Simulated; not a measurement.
# MgO (Fm-3m): B_i (void), q = 0, part 2 of 2

One charge state (0) of a interstitial in MgO (Fm-3m), run in a cell of 54 host atoms with 1 B put in.

Plane-wave PAW DFT, r2SCAN; relaxation and single points of a defect supercell.

So far: The starting structure; Relaxing the atoms, r2SCAN.

### Step 2. Relaxing the atoms, r2SCAN (continued)

Level of this step: plane-wave PAW DFT, r2SCAN; relaxation of all atoms of a defect supercell; PAW set soft_1.

Step by step:

```csv
step,energy less that of the first step (eV),largest force component (eV/Å)
1,0.0000,4.6639
2,-3.2226,4.7111
3,-6.2105,2.7498
4,-7.0782,0.8063
5,-7.4492,0.9324
6,-7.5382,0.2911
7,-7.6176,0.6948
8,-7.6774,0.5395
9,-7.8486,0.7226
10,-8.0319,1.1043
11,-8.2866,1.2750
12,-8.6281,1.3265
13,-9.2124,1.0889
14,-9.6777,0.6059
15,-9.8517,0.4279
16,-9.7788,1.0700
17,-9.8853,0.4455
18,-9.8869,0.1929
19,-9.9022,0.0931
20,-9.9037,0.0388
21,-9.9043,0.0207
22,-9.9044,0.0143
```

Relaxation step 16 was tried and not accepted.

The atoms that moved most (Å, from the sites as typed, ahead of the random displacement, the mean shift of all atoms taken out):

```csv
atom,dx,dy,dz,length
B55,1.159,0.829,-0.906,1.689
O2,-0.569,0.615,-0.531,0.991
Mg7,0.002,-0.220,0.039,0.224
Mg25,0.063,-0.040,0.188,0.202
Mg19,-0.191,-0.050,0.007,0.197
Mg21,0.035,0.170,0.072,0.188
Mg9,0.150,-0.041,0.101,0.185
Mg3,-0.030,-0.054,-0.151,0.163
```

The largest force component ends at 0.0143 eV/Å, within the tolerance of 0.02 eV/Å. The energy fell by 9.90 eV, counted from the randomly displaced start.

Neighbours of B55 at the end:

```csv
atom,distance (Å)
O2,1.271
Mg7,2.107
Mg9,2.154
Mg25,2.154
Mg3,2.410
Mg19,2.412
Mg21,2.498
O12,2.793
O44,2.794
```

Among the atoms that came to bonding distance: O2–B55 1.27 Å (from 1.82).

### Step 3. Levels and charges at this geometry

The relaxed structure is kept and the sampling changed to a 2×2×2 shifted mesh. This run also reports how far each state near the gap is spread, and the spin density at the nuclei.

The sampling is now a 2×2×2 shifted mesh.

Input file q0_M1.point/input.yaml:

```yaml
crystal:
  checkpoint: "../q0_M1.relax.run"
  host: checkpoint
basis:
  ecutwfc: 500
  xc_grid: 2
hamiltonian:
  xc: r2scan
  pseudopotentials: { kind: paw, paw: { folder: soft_1 } }
kpoints:
  mp_grid: { grid: [2, 2, 2], shift: [0.5, 0.5, 0.5] }
magnetization:
  spin_polarized: true
  initial_magnetization: 1
  spin_locking: { lock_magnetization: hard }
scf:
  occupations: { method: fermi_dirac, width: 0.01 }
  max_iter: 80
output:
  forces: true
  eigenvalues: true
  charged_corrections:
    epsilon: 3.24
    static_epsilon: 10.37
    defect_position: [0.25, 0.25, 0.916667]
  eigenstates: { localisation: true }
  populations: true
  efg: {}
checkpoint:
  read: "../q0_M1.relax.run"
  write: "../q0_M1.point.run"
  compress: false
  write_wavefunctions: false
  write_every: 100000
```

Started as:

```sh
$ dft run input.yaml --threads 4 --pin off --max-ram 7536MiB --backend cpu --events-out ev --progress --plain --runs-dir out
```

Numbers of over 12 decimals in the logs are rounded to 6 here.

What it wrote:

```text
[...]
crystal.checkpoint: the structure is that of <dir>, a `relax` run, at its step 22: its result, under r2scan at a charge of 0 e; 55 atoms read, 0 with a starting moment; crystal.structure_sha256 for this input is
[...]
Crystal: 55 atoms, lattice volume = 502.776 Å³
Basis set: ecut = 500 eV, 12675 PW (Γ), exchange–correlation on 144×144×144 points (8 copies of the dense FFT grid, shifted against one another)
Bands: 273, of which v1, the nominal top of the filled ones, is band 218 counted from 1 (217 counted from 0)
Symmetry: 1 space group operations
[...]
k-points: 4 of 8 (time reversal used)
[...]
Stability of the state it starts from, as read at its close in the collinear treatment: not read, because the mixer in use, unlike msr1, does not test its closes by its own steps (another_mixer); its run was given moments
Starting moments: Σ|m| = 1 μB on 55 of 55 sites; this step starts from the density that it was given
[...]
SCF iter   9: F=-67602.865962 eV  HF=-67602.865962 eV  |F-HF|=1.67e-9  |Δ(HF+E_count)|=   1.01e-8  Δρ=1.89e-6 (↑1.89e-6 ↓1.68e-6)  dr2=4.38e-8  dr2_τ=4.72e-10  dr2_m=4.34e-10  M=1.000 μB ∫|m|=1.131 μB  ethr=2.30e-11  ⟨swp⟩=3.8  Hψ=5224  notcnv=0
SCF 1 converged in 9 iterations: F = -67602.865962 eV  dr2 = 4.38e-8
[...]
this state was not tested for a lower state beside it, because the mixer in use, unlike msr1, does not test its closes by its own steps (another_mixer; see scf.mixing.algorithm and scf.lower_state_search)
SCF converged after 9 iterations
Magnetization: 1.0000 μB (218.0000 up, 217.0000 down)
Absolute magnetization: 1.1245 μB (∫|ρ↑−ρ↓|, with the PAW one-centre terms)
[...]
Per-site moments (μB) at R_I (Å): [(-0.000140298, 0.853854), (0.096728, 0.524177), (0.000198344, 0.794432), [... 52 left out ...]
Free energy (F): -67602.865962 eV
[...]
Internal energy: -67602.865962 eV  (E = F + TS)
E sigma→0 (E₀):  -67602.865962 eV
Fermi energy:    12.188003 (↑ 12.188003, ↓ 10.881772) eV
[...]
--- Forces (eV/Å), atoms counted from 1 ---
  atom   1  Mg     0.00704444    -0.00362772     0.00566427
  atom   2  O      0.00494653     0.05240828     0.00165848
  [... 3 atoms left out ...]
  atom   6  O     -0.01317064    -0.01050473    -0.00457536
  atom   7  Mg     0.00548771     0.04924475     0.00631692
  [... 4 atoms left out ...]
  atom  12  O     -0.02186972    -0.01780368     0.02620256
  [... 6 atoms left out ...]
  atom  19  Mg     0.01316604    -0.01325518     0.03073671
  [... 4 atoms left out ...]
  atom  24  O     -0.03694218     0.03716071    -0.01089553
  atom  25  Mg    -0.01614989    -0.00759319    -0.05570827
  [... 3 atoms left out ...]
  atom  29  Mg    -0.00291672     0.01676461    -0.00453012
  [... 7 atoms left out ...]
  atom  37  Mg     0.00284872    -0.01744272     0.01352627
  [... 17 atoms left out ...]
  atom  55  B      0.07560674    -0.09818654     0.08026601
  max |Σ_I F_I| component: 2.94e-2 eV/Å
--- PAW observables at the nuclei: V_zz in 10²¹ V/m², potentials from the cell's mean, atoms counted from 1 ---
  [... 2 lines on atoms farther from the defect left out ...]
  atom   2  O  V_zz =    +6.957121   η = 0.5091   by run symmetry: allowed
            electrostatic potential = -623.806984 V   contact ρ = 2155.626052 e/Å³   contact ρ_s (e/Å³): all electrons +0.256029, valence +0.542755
  [... 6 lines on atoms farther from the defect left out ...]
  atom   6  O  V_zz =    +0.967297   η = 0.8240   by run symmetry: allowed
[...]
atom   7  Mg V_zz =    -3.176585   η = 0.0176   by run symmetry: allowed
[...]
atom  12  O  V_zz =    -2.137688   η = 0.4801   by run symmetry: allowed
[...]
atom  19  Mg V_zz =    -1.936625   η = 0.1229   by run symmetry: allowed
[...]
atom  24  O  V_zz =    -0.808061   η = 0.2780   by run symmetry: allowed
[...]
atom  25  Mg V_zz =    -1.643607   η = 0.1340   by run symmetry: allowed
[...]
atom  29  Mg V_zz =    +0.086145   η = 0.6381   by run symmetry: allowed
[...]
atom  37  Mg V_zz =    -0.336461   η = 0.2870   by run symmetry: allowed
[...]
atom  55  B  V_zz =    +4.123656   η = 0.3472   by run symmetry: allowed
[...]
--- Band table (eV; the first three rows and the last of 8) ---
[...]
[... further k-points left out ...]
--- Löwdin populations: 55 sites ---
  site symbol       q [e]    m [muB]
     0     Mg      8.4354    -0.0002
     1      O      6.7461     0.1428
  [... 3 atoms left out ...]
     5      O      7.4123     0.0173
     6     Mg      8.4393     0.0168
  [... 4 atoms left out ...]
    11      O      7.4125     0.0022
  [... 6 atoms left out ...]
    18     Mg      8.4136    -0.0014
  [... 4 atoms left out ...]
    23      O      7.4027    -0.0003
    24     Mg      8.4354     0.0041
  [... 3 atoms left out ...]
    28     Mg      8.4352    -0.0001
  [... 7 atoms left out ...]
    36     Mg      8.4356    -0.0000
  [... 17 atoms left out ...]
    54      B      3.9247     0.7127
  spilling = 0.008512 (of n_electrons = 435.000000)
```

Wall time 2.4 min (4 threads of Arm Neoverse V1, shared host); peak memory 3.9 GiB.

In the SCF lines HF is the Harris–Foulkes energy and dr2 the Hartree energy of the density residual, in eV; the loop may stop once dr2 is under the threshold and the program's other checks hold. Hψ counts applications of the Hamiltonian.

Under r2SCAN at a 2×2×2 shifted mesh the largest force component on this structure is 0.10 eV/Å.

States next to the filling edge at the first k-point, on the run's own zero (eigenstates.tsv). The participation number counts the atoms that a state is spread over, of 55; bands count from 0.

```csv
spin,band,energy (eV),occupation,participation,largest share on,share
down,211,7.491,1.00,18.5,O32,0.11
down,212,7.607,1.00,22.4,O32,0.09
down,213,7.640,1.00,14.9,O14,0.19
down,214,7.817,1.00,17.6,O32,0.12
down,215,7.902,1.00,9.3,O16,0.21
down,216,8.725,1.00,5.4,B55,0.39
down,217,12.890,0.00,3.9,B55,0.47
down,218,13.658,0.00,5.9,B55,0.38
down,219,14.287,0.00,45.9,B55,0.08
down,220,16.054,0.00,52.2,O42,0.03
down,221,16.508,0.00,44.6,O48,0.04
up,212,7.590,1.00,19.7,O14,0.14
up,213,7.598,1.00,22.4,O16,0.09
up,214,7.795,1.00,18.0,O32,0.12
up,215,7.896,1.00,9.2,O16,0.21
up,216,8.287,1.00,8.0,B55,0.29
up,217,11.708,1.00,4.0,B55,0.46
up,218,12.704,0.00,3.9,B55,0.47
up,219,14.205,0.00,53.0,O22,0.02
up,220,16.017,0.00,52.3,O42,0.02
up,221,16.454,0.00,42.1,O12,0.05
up,222,16.591,0.00,49.4,O28,0.03
```

Under r2SCAN at the first k-point of a 2×2×2 shifted mesh, the highest filled state is spin up, spread over 4 of 55 atoms, and the lowest empty one, 1.00 eV above it, is spin up, spread over 4 of 55 atoms.

Valence electrons by atom (Löwdin), nearest atoms first, with the excess over far atoms of the same element, which can also hold differences between inequivalent host sites (the log counts sites from 0):

```csv
atom,distance from the centre (Å),electrons,excess
B55,1.69,3.925,-
O24,1.81,7.403,-0.020
Mg29,1.85,8.435,0.004
O6,1.86,7.412,-0.011
O12,1.88,7.412,-0.011
Mg19,1.91,8.414,-0.017
Mg7,1.93,8.439,0.008
Mg25,1.95,8.435,0.005
```

The largest moments in the atoms' spheres: B55 0.10, O2 0.10, O8 0.03, Mg7 0.02, O38 0.02, O6 0.02 μB.

Contact couplings A = (2/3) μ0 ge μB gN μN ρs / (2S h), for each element's most abundant magnetic isotope:

```csv
atom,isotope,distance from the centre (Å),contact spin density (e/Å³),A (MHz)
Mg7,25Mg,1.93,1.27,-51.5
O8,17O,3.56,0.323,-29.0
O38,17O,3.50,0.313,-28.1
O6,17O,1.86,0.308,-27.7
O2,17O,2.35,0.256,-23.0
O20,17O,3.49,0.190,-17.1
O4,17O,4.57,0.187,-16.8
Mg25,25Mg,1.95,0.366,-14.9
Mg9,25Mg,3.58,0.346,-14.0
B55,11B,1.69,0.0376,8.0
```

From the caveats of place-levels on the r2SCAN run of this state at a 2×2×2 shifted mesh, each cut to its opening words:

- charge 0 (1 μB): its alignment with the host at atomic sites is doubtful: the mean over the far sites moves by +0.0585 eV from their farther parts to their nearer, more than [...]
- charge 0 (1 μB): flagged: stability check not made

### Step 4. What came out

```
charge                                                                 : 0
total moment                                                           : 1.00 μB, locked in the input
energy gained in the first finished relaxation of this state as set up : 9.90 eV, from the start as set up
largest displacement from the places given at the start                : 1.69 Å
neighbours of B55                                                      : O 1.27, Mg 2.11, Mg 2.15, Mg 2.15, Mg 2.41, Mg 2.41 Å
highest filled state at the first k-point                              : spin up, spread over 4 of 55 atoms
lowest empty state at the first k-point                                : 1.00 eV above it, spin up, spread over 4 of 55 atoms
largest contact hyperfine coupling                                     : -52 MHz (25Mg, Mg7)
```

What this shows: At charge 0 the cell relaxes by 9.90 eV from its start (a figure that depends in part on that start) in its first finished relaxation; after the last one (r2SCAN) atoms stand up to 1.69 Å from the places given at the start; at the first k-point the highest filled state is spread over 4 of 55 atoms and the lowest empty one lies 1.00 eV above it. place-levels (r2SCAN) holds charge 0 at 1 μB, and puts (+1/0) at 2.34 eV (no change of the lowest state) and (0/−1) at 4.59 eV above the valence top, with a gap of 5.68 eV. The energy fell by 9.904 eV from the randomly displaced start; against the sites as typed, B55 ends farthest off, by 1.69 Å, once the mean shift is taken out. B55 ends 1.69 Å from where it was put, so the defect's name tells the start alone. Limits: the images are only 8.9 Å apart; r2SCAN makes the gap too small and tends to spread out bound carriers.

[Logs are printed without paths, hosts, clocks, repeated set-up lines and the standing remarks that a program may print on its own settings, such as how far it seeks lower states.]

[Hosts, paths, dates, database ids (printed as entryN), source tags and the programs' standing remarks are cut or masked in the printed files.]

[A defect's name tells the site on which it was built; relaxed atoms can leave that site.]

[For some hosts the program warned that the k-mesh of the response run may be too coarse for force constants and the static dielectric constant; such warnings are not shown here.]
